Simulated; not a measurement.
# V_H (site 1) in BeH2 (Ibam), charge 0, part 2 of 2

Wanted: the geometry of V_H (site 1) at charge 0 in BeH2 (Ibam), and the states that it brings. We take a cell of 72 host atoms with 1 H taken out.

Plane-wave PAW DFT, PBEsol; relaxation and single points of a defect supercell.

So far: Set-up; Geometry, PBEsol.

## Step 3: Levels and charges at this geometry

Level of this step: plane-wave PAW DFT, PBEsol; single point of a neutral defect supercell on the structure relaxed with PBEsol.

This run also reports how far each state near the gap is spread, and the spin density at the nuclei.

The input, q0_M1.point/input.yaml:

```yaml
crystal:
  checkpoint: "../q0_M1.relax_smeared.run"
  host: checkpoint
basis:
  ecutwfc: 420
  xc_grid: 2
hamiltonian:
  xc: pbesol
kpoints:
  mp_grid: { grid: [1, 1, 1] }
magnetization:
  spin_polarized: true
  initial_magnetization: 1
  spin_locking: { lock_magnetization: hard }
scf:
  occupations: { method: fermi_dirac, width: 0.01 }
  max_iter: 100
output:
  forces: true
  eigenvalues: true
  charged_corrections:
    epsilon: [3.63, 3.74, 3.59]
    static_epsilon: [4.37, 5.16, 5.26]
    defect_position: [0.751455, 0.40254, 0.338096]
  eigenstates: { localisation: true }
  populations: true
  efg: {}
  band_densities: [{ bands: [v1, v1] }, { bands: [c1, c1] }]
  write_density: true
  write_potential: true
  volumetric_format: npy
  elf: true
checkpoint:
  read: "../q0_M1.relax_smeared.run"
  write: "../q0_M1.point.run"
  compress: false
  write_wavefunctions: false
  write_every: 100000
```

Run with:

```console
> dft run input.yaml --threads 4 --pin off --max-ram 7536MiB --backend cpu --events-out ev --progress --plain --runs-dir out
```

Numbers of over 12 decimals in the logs are rounded to 6 here.

The program printed:

```text
[...]
crystal.checkpoint: the structure is that of <dir>, a `relax` run, at its step 4: its result, under pbesol at a charge of 0 e; 71 atoms read, 0 with a starting moment; crystal.structure_sha256 for this input is
[...]
Crystal: 71 atoms, lattice volume = 527.207 Å³
Basis set: ecut = 420 eV, 10305 PW (Γ), exchange–correlation on 160×120×144 points (8 copies of the dense FFT grid, shifted against one another)
Bands: 119, of which v1, the nominal top of the filled ones, is band 48 counted from 1 (47 counted from 0)
Symmetry: 1 space group operations
[...]
k-points: 1
[...]
Stability of the state it starts from, as read at its close in the collinear treatment: not read negative (Ritz values of 1 − χ₀K, real part plus size of imaginary part, from 1.0 to 1.2, by its mixing steps under no symmetry); [...]
Starting moments: Σ|m| = 1 μB on 71 of 71 sites; this step starts from the density that it was given
[...]
SCF iter   1: F=—  HF=-2903.612969 eV  |F-HF|=—  |Δ(HF+E_count)|=         —  Δρ=2.46e-7 (↑2.46e-7 ↓2.23e-7)  dr2=1.32e-9  dr2_m=5.52e-11  M=1.000 μB ∫|m|=1.072 μB  β_m=0.30  ethr=4.37e-12  ⟨swp⟩=4.5  Hψ=508  notcnv=0
[...]
SCF iter   2: F=-2903.612969 eV  HF=-2903.612969 eV  |F-HF|=8.88e-10  |Δ(HF+E_count)|=  6.15e-10  Δρ=1.84e-7 (↑1.84e-7 ↓1.66e-7)  dr2=7.06e-10  dr2_m=3.17e-11  M=1.000 μB ∫|m|=1.072 μB  ethr=1.39e-12  ⟨swp⟩=5.0  Hψ=599  notcnv=0
SCF 1 converged in 2 iterations: F = -2903.612969 eV  dr2 = 7.06e-10
[...]
SCF converged after 2 iterations
[...]
Magnetization: 1.0000 μB (48.0000 up, 47.0000 down)
Absolute magnetization: 1.0725 μB (∫|ρ↑−ρ↓|, with the PAW one-centre terms)
[...]
Per-site moments (μB) at R_I (Å): [(0.00131787, 0.590612), (0.000307938, 0.590935), (0.000177447, 0.589738), [... 68 left out ...]
Free energy (F): -2903.612969 eV
[...]
Internal energy: -2903.612969 eV  (E = F + TS)
E sigma→0 (E₀):  -2903.612969 eV
Fermi energy:    2.013233 (↑ 2.632696, ↓ 0.850485) eV
[...]
--- Forces (eV/Å), atoms counted from 1 ---
  atom   1  Be     0.00114479    -0.00308183     0.00096065
  atom   2  Be    -0.00213218     0.00086226     0.00168703
  [... 1 atom left out ...]
  atom   4  Be    -0.00089932    -0.00831347    -0.00104036
  [... 7 atoms left out ...]
  atom  12  Be     0.00582497     0.00856907     0.00461078
  [... 19 atoms left out ...]
  atom  32  H     -0.00247060     0.00238275     0.00136695
  [... 6 atoms left out ...]
  atom  39  H      0.00431681     0.00366515     0.00218014
  [... 6 atoms left out ...]
  atom  46  H     -0.00164960    -0.00046588     0.00141941
  [... 1 atom left out ...]
  atom  48  H     -0.00334439     0.00041011    -0.00019674
  [... 3 atoms left out ...]
  atom  52  H     -0.00674258    -0.00251191     0.00147218
  [... 7 atoms left out ...]
  atom  60  H     -0.00607119     0.00030016     0.00269471
  [... 7 atoms left out ...]
  atom  68  H     -0.00082880    -0.00100421    -0.00301132
  [... 1 atom left out ...]
  atom  70  H     -0.00075949     0.00142066    -0.00138751
  [... 1 atom left out ...]
  max |Σ_I F_I| component: 8.04e-6 eV/Å
--- PAW observables at the nuclei: V_zz in 10²¹ V/m², potentials from the cell's mean, atoms counted from 1 ---
  [... 6 lines on atoms farther from the defect left out ...]
  atom   4  Be V_zz =    +0.309540   η = 0.2588   by run symmetry: allowed
            electrostatic potential = -235.974902 V   contact ρ = 235.840808 e/Å³   contact ρ_s (e/Å³): all electrons +0.366790, valence +0.439898
  [... 14 lines on atoms farther from the defect left out ...]
  atom  12  Be V_zz =    +0.344619   η = 0.2813   by run symmetry: allowed
[...]
atom  32  H  V_zz =    +1.123972   η = 0.5803   by run symmetry: allowed
[...]
atom  39  H  V_zz =    +1.136052   η = 0.6106   by run symmetry: allowed
[...]
atom  46  H  V_zz =    +1.270454   η = 0.4600   by run symmetry: allowed
[...]
atom  48  H  V_zz =    +1.263214   η = 0.4732   by run symmetry: allowed
[...]
atom  52  H  V_zz =    +1.353295   η = 0.4258   by run symmetry: allowed
[...]
atom  60  H  V_zz =    +1.090739   η = 0.6477   by run symmetry: allowed
[...]
atom  68  H  V_zz =    +1.232013   η = 0.5185   by run symmetry: allowed
[...]
atom  70  H  V_zz =    +1.179238   η = 0.5266   by run symmetry: allowed
[...]
--- Band table (eV) ---
[...]
--- Löwdin populations: 71 sites ---
  site symbol       q [e]    m [muB]
     0     Be      0.5831     0.0032
     1     Be      0.5803    -0.0003
  [... 1 atom left out ...]
     3     Be      0.7291     0.1963
  [... 7 atoms left out ...]
    11     Be      0.7086     0.1982
  [... 19 atoms left out ...]
    31      H      1.5751    -0.0037
  [... 6 atoms left out ...]
    38      H      1.5794     0.0152
  [... 6 atoms left out ...]
    45      H      1.5900    -0.0001
  [... 1 atom left out ...]
    47      H      1.5934     0.0081
  [... 3 atoms left out ...]
    51      H      1.5941     0.0051
  [... 7 atoms left out ...]
    59      H      1.5862     0.0504
  [... 7 atoms left out ...]
    67      H      1.5878     0.0125
  [... 1 atom left out ...]
    69      H      1.5840     0.0010
  [... 1 atom left out ...]
  spilling = 0.066883 (of n_electrons = 95.000000)
--- Band densities, each state counted as filled ---
  window                                       electrons  max residual (eV)  cut levels
  bands: [v1, v1]                    1.000000 + 1.000000             2.3e-5           0
  bands: [c1, c1]                    1.000000 + 1.000000             4.8e-6           0
```

It took 3.7 s on 4 threads of AMD EPYC 9R45, shared host; peak memory 0.95 GiB; 13 s of CPU time.

From eigenstates.tsv, first k-point; energies on the run's zero. The participation number counts the atoms that a state is spread over, of 71; bands count from 0.

```
spin  band  energy (eV)  occupation  participation  largest share on  share
down    41       -1.614        1.00           24.6               H48   0.10
down    42       -1.601        1.00           36.5               H66   0.06
down    43       -1.500        1.00           23.0               H34   0.08
down    44       -1.459        1.00           31.4               H67   0.05
down    45       -1.413        1.00           33.2               H53   0.05
down    46       -1.055        1.00           59.6               H70   0.03
down    47        2.756        0.00            8.6              Be12   0.23
down    48        4.030        0.00           63.6               H49   0.02
down    49        4.453        0.00           61.9               H32   0.03
down    50        4.787        0.00           56.9               H56   0.03
down    51        5.014        0.00           61.7               H62   0.03
  up    42       -1.618        1.00           35.8               H66   0.06
  up    43       -1.507        1.00           21.9               H34   0.08
  up    44       -1.472        1.00           30.5               H67   0.06
  up    45       -1.431        1.00           33.4               H45   0.05
  up    46       -1.074        1.00           58.3               H70   0.03
  up    47        1.271        1.00            6.3              Be12   0.27
  up    48        3.995        0.00           63.8               H46   0.02
  up    49        4.407        0.00           64.8               H32   0.02
  up    50        4.758        0.00           57.5               H51   0.03
  up    51        4.963        0.00           65.2              Be12   0.03
  up    52        5.069        0.00           56.7               H55   0.03
```

Under PBEsol at the zone centre alone, the highest filled state is spin up, spread over 6 of 71 atoms, and the lowest empty one, 1.49 eV above it, is spin down, spread over 9 of 71 atoms.

Valence electrons by atom (Löwdin), nearest atoms first, with the excess over far atoms of the same element, which can also hold differences between inequivalent host sites (the log counts sites from 0):

```
atom  distance from the centre (Å)  electrons  excess
Be12                          1.44      0.709   0.136
 Be4                          1.49      0.729   0.156
 H32                          2.09      1.575  -0.013
 H52                          2.12      1.594   0.006
 H68                          2.33      1.588   0.000
 H39                          2.34      1.579  -0.008
 H48                          2.40      1.593   0.006
 H46                          2.47      1.590   0.002
```

The largest moments in the atoms' spheres: Be4 0.04, Be12 0.04, H60 0.01, H43 0.00, Be17 0.00, H35 0.00 μB.

Isotropic hyperfine couplings from the contact spin densities (Fermi contact term with core polarisation, no dipolar part), the largest:

```
atom  isotope  distance from the centre (Å)  contact spin density (e/Å³)  A (MHz)
 H60       1H                          2.59                       0.0616     40.8
Be12      9Be                          1.44                        0.420    -39.1
 Be4      9Be                          1.49                        0.367    -34.1
 H43       1H                          4.26                       0.0230     15.3
 H32       1H                          2.09                      -0.0225    -14.9
 H52       1H                          2.12                      -0.0168    -11.1
 H35       1H                          3.35                       0.0164     10.8
 H66       1H                          4.24                       0.0146      9.7
 H70       1H                          2.53                       0.0145      9.6
 H64       1H                          4.17                       0.0133      8.8
```

Spin density in the bc plane at fractional x = 0.751, through the centre, with atoms of Be and H within 0.45 Å of it.

Ten even steps from '0' (-0.01 e/Å³) to '9' (0.15 e/Å³), each cell a mean:
```
000000000000000000000000
000001100000000000000000
000001100000000000000000
000000000000000000000000
000000000000000000000000
000000000000000000000000
000000000000000000000000
000000000000000000000000
000000000000000000000000
000000000000000000000000
000110000000000000000000
001110000000000000000000
001121011110000000000000
001121134211000000000000
001111477532100000000000
000002699753110000000000
000002589964210000000000
000001357875210000000000
000001134553210000000000
001000112221100000000000
000000000000000000000000
000000000000000000000000
000000000000000000000000
000000000000000000000000
```
Columns run along b (8.5 Å), rows up along c (9.6 Å). Atoms in or near the plane, at fractional coordinates: Be at (0.22, 0.38), Be at (0.28, 0.11), H at (0.59, 0.16), H at (0.10, 0.16), H at (0.28, 0.97), H at (0.79, 0.97), H at (0.24, 0.52), H at (0.71, 0.53), H at (0.91, 0.35).

Electrostatic potential energy in the bc plane at fractional x = 0.751, through the centre, with atoms of Be and H within 0.45 Å of it. With pseudopotentials it is smooth inside the atoms' cores, unlike the true potential.

Ten even steps from '_' (-26 eV) to '@' (6 eV), each cell a mean:
```
@@@@@@@@%%++--##@@@@@@@@@@@@@@@@%%**--##@@@@@@@@
@@@@@@%%%%==..**@@@@@@@@@@@@@@@@@@##::**@@@@@@@@
@@@@%%%%######%%@@@@@@@@@@@@@@@@@@@@%%@@@@@@@@@@
%%##%%%%%%##%%@@@@@@@@@@@@@@@@@@@@@@@@@@@@@@@@%%
##**##%%%%%%%%@@@@@@%%@@@@%%@@@@@@@@@@@@@@@@@@%%
######%%@@@@@@@@@@%%####%%@@@@@@@@@@@@@@@@@@@@%%
%%%%%%@@@@@@@@@@%%%%****##%%@@@@@@@@@@@@@@@@@@@@
@@@@@@@@@@@@%%%%%%%%######%%@@@@@@@@@@@@@@@@@@@@
@@@@@@@@@@%%%%##%%%%%%%%%%@@@@@@@@@@@@@@@@@@@@@@
@@@@@@@@@@%%**####%%@@@@@@@@@@@@%%++**@@@@@@@@@@
@@@@@@@@@@**..==%%@@@@@@@@@@@@@@##..::%%@@@@@@@@
@@@@@@@@%%##==**%%@@@@@@@@@@@@@@%%**++##%%@@@@@@
@@@@@@%%++--==##%%@@@@@@@@@@@@@@%%##****##%%@@@@
@@@@@@##::____--##@@@@@@@@@@@@@@@@%%##**##%%@@@@
@@@@%%##--____::##@@@@@@@@@@@@@@@@%%%%####++**%%
%%%%%%%%**--::++%%@@@@@@@@@@@@@@@@@@@@@@##....##
######%%%%%%##%%%%@@@@@@@@@@@@@@@@@@@@@@@@**++##
######%%@@@@@@@@@@%%%%%%%%@@@@@@@@@@@@@@@@@@@@%%
%%##**%%@@%%%%@@%%%%##########@@@@@@@@@@@@@@@@@@
@@==__--####**##%%%%######--__++%%@@@@@@@@@@@@@@
@@##::--**..__--##%%%%%%%%**::++%%%%@@@@@@@@@@@@
@@@@%%%%++______==%%@@@@@@@@%%##****##%%@@@@@@@@
@@@@@@@@##::__..++%%@@@@@@@@@@##++++**%%@@@@@@@@
@@@@@@@@%%##++**##@@@@@@@@@@@@%%##**##%%@@@@@@@@
```
Columns run along b (8.5 Å; values clipped at the 3rd and 97th percentile), rows up along c (9.6 Å). Atoms in or near the plane, at fractional coordinates: Be at (0.22, 0.38), Be at (0.28, 0.11), H at (0.59, 0.16), H at (0.10, 0.16), H at (0.28, 0.97), H at (0.79, 0.97), H at (0.24, 0.52), H at (0.71, 0.53), H at (0.91, 0.35).

ELF in the bc plane at fractional x = 0.751, through the centre, with atoms of Be and H within 0.45 Å of it. It is the smooth field of the valence electrons, not physical close to the nuclei.

Values in units of 1e-1, 13 rows by 16 columns, each cell a mean:
```
 1.0  1.5  5.9  9.8  9.9  8.1  1.5  0.2  0.2  0.4  3.6  9.4 10.0  8.8  2.5  0.5
 6.7  7.4  4.8  6.2  7.8  5.4  0.9  1.6  5.2  4.5  1.2  3.9  7.1  5.4  1.1  2.0
 7.9  9.5  7.5  2.2  1.4  1.6  2.2  3.4  7.2  8.8  3.8  0.3  0.3  0.5  1.5  3.2
 4.3  4.4  3.2  1.3  1.2  4.5  8.4  7.6  4.4  3.4  1.3  0.2  0.1  1.6  7.0  6.9
 3.7  0.8  1.3  4.0  4.5  4.4  8.0  8.7  4.7  0.9  2.6  5.3  3.6  1.0  4.7  7.3
 0.3  0.4  4.3  9.6  9.9  8.0  3.2  2.4  1.1  1.1  7.6  9.9  9.7  5.0  0.7  0.6
 0.3  1.1  2.6  6.5  9.1  9.0  4.0  0.4  0.2  0.7  4.4  8.0  8.4  4.7  1.7  0.7
 2.0  3.4  4.2  1.0  1.6  5.5  5.4  1.9  0.2  0.5  1.4  2.1  2.5  6.2  8.5  6.9
 4.4  2.5  4.3  2.8  4.0  8.6  9.3  6.4  1.5  0.3  0.5  0.7  2.0  8.8 10.0  9.8
 4.3  5.8  4.7  2.4  3.8  7.4  7.9  6.1  6.1  5.8  2.9  0.4  0.3  3.0  6.3  5.8
 8.3  9.9  9.7  5.4  2.1  4.5  3.9  3.7  9.1 10.0  9.4  3.5  0.6  0.5  0.4  1.3
 4.9  8.7  8.5  3.3  0.5  3.8  4.6  2.2  6.3  9.3  8.4  3.4  1.8  1.8  0.7  0.3
 0.2  1.3  4.0  6.3  5.2  2.9  2.1  0.8  0.8  2.3  3.2  6.0  6.9  4.2  1.1  0.2
```
Columns run along b (8.5 Å), rows up along c (9.6 Å). Atoms in or near the plane, at fractional coordinates: Be at (0.22, 0.38), Be at (0.28, 0.11), H at (0.59, 0.16), H at (0.10, 0.16), H at (0.28, 0.97), H at (0.79, 0.97), H at (0.24, 0.52), H at (0.71, 0.53), H at (0.91, 0.35).

From the caveats of place-levels on the PBEsol run of this state at the zone centre alone, each cut to its opening words:

- charge 0 (1 μB): its only k-point is the zone centre, where a defect's energies can be off by tenths of an eV or more
- charge 0 (1 μB): its displacements don't fall off away from the defect: farther atoms stand 0.02 Å off the host's places

## Step 4: Summary of results

| Item | Value |
| --- | --- |
| charge | 0 |
| total moment | 1.00 μB, locked in the input |
| energy gained in the first finished relaxation of this state as set up | 0.31 eV, from the randomly displaced start |
| largest displacement from the ideal sites | 0.27 Å |
| atoms nearest to the centre | Be 1.44, Be 1.49, H 2.09, H 2.12, H 2.33, H 2.34, H 2.40 Å |
| highest filled state at the first k-point | spin up, spread over 6 of 71 atoms |
| lowest empty state at the first k-point | 1.49 eV above it, spin down, spread over 9 of 71 atoms |
| largest contact hyperfine coupling | 41 MHz (1H, H60) |

In words: At charge 0 the cell relaxes by 0.31 eV from its start (a figure that depends in part on that start) in its first finished relaxation; after the last one (PBEsol) atoms stand up to 0.27 Å from the ideal sites; at the first k-point the highest filled state is spread over 6 of 71 atoms and the lowest empty one lies 1.49 eV above it. place-levels (PBEsol) holds charge 0 at 1 μB. The energy fell by 0.312 eV from the randomly displaced start; against the sites as typed, H52 ends farthest off, by 0.27 Å, once the mean shift is taken out. Keep in mind: sampling at the zone centre alone can move energies of charged and open-shell states by tenths of an eV or more in cells of this size; the images are only 8.0 Å apart; PBEsol makes the gap too small and tends to spread out bound carriers.

[Logs are printed without paths, hosts, clocks, repeated set-up lines and the standing remarks that a program may print on its own settings, such as how far it seeks lower states.]

[Hosts, paths, dates, database ids (printed as entryN), source tags and the programs' standing remarks are cut or masked in the printed files.]

[A defect's name tells the site on which it was built; relaxed atoms can leave that site.]

[For some hosts the program warned that the k-mesh of the response run may be too coarse for force constants and the static dielectric constant; such warnings are not shown here.]
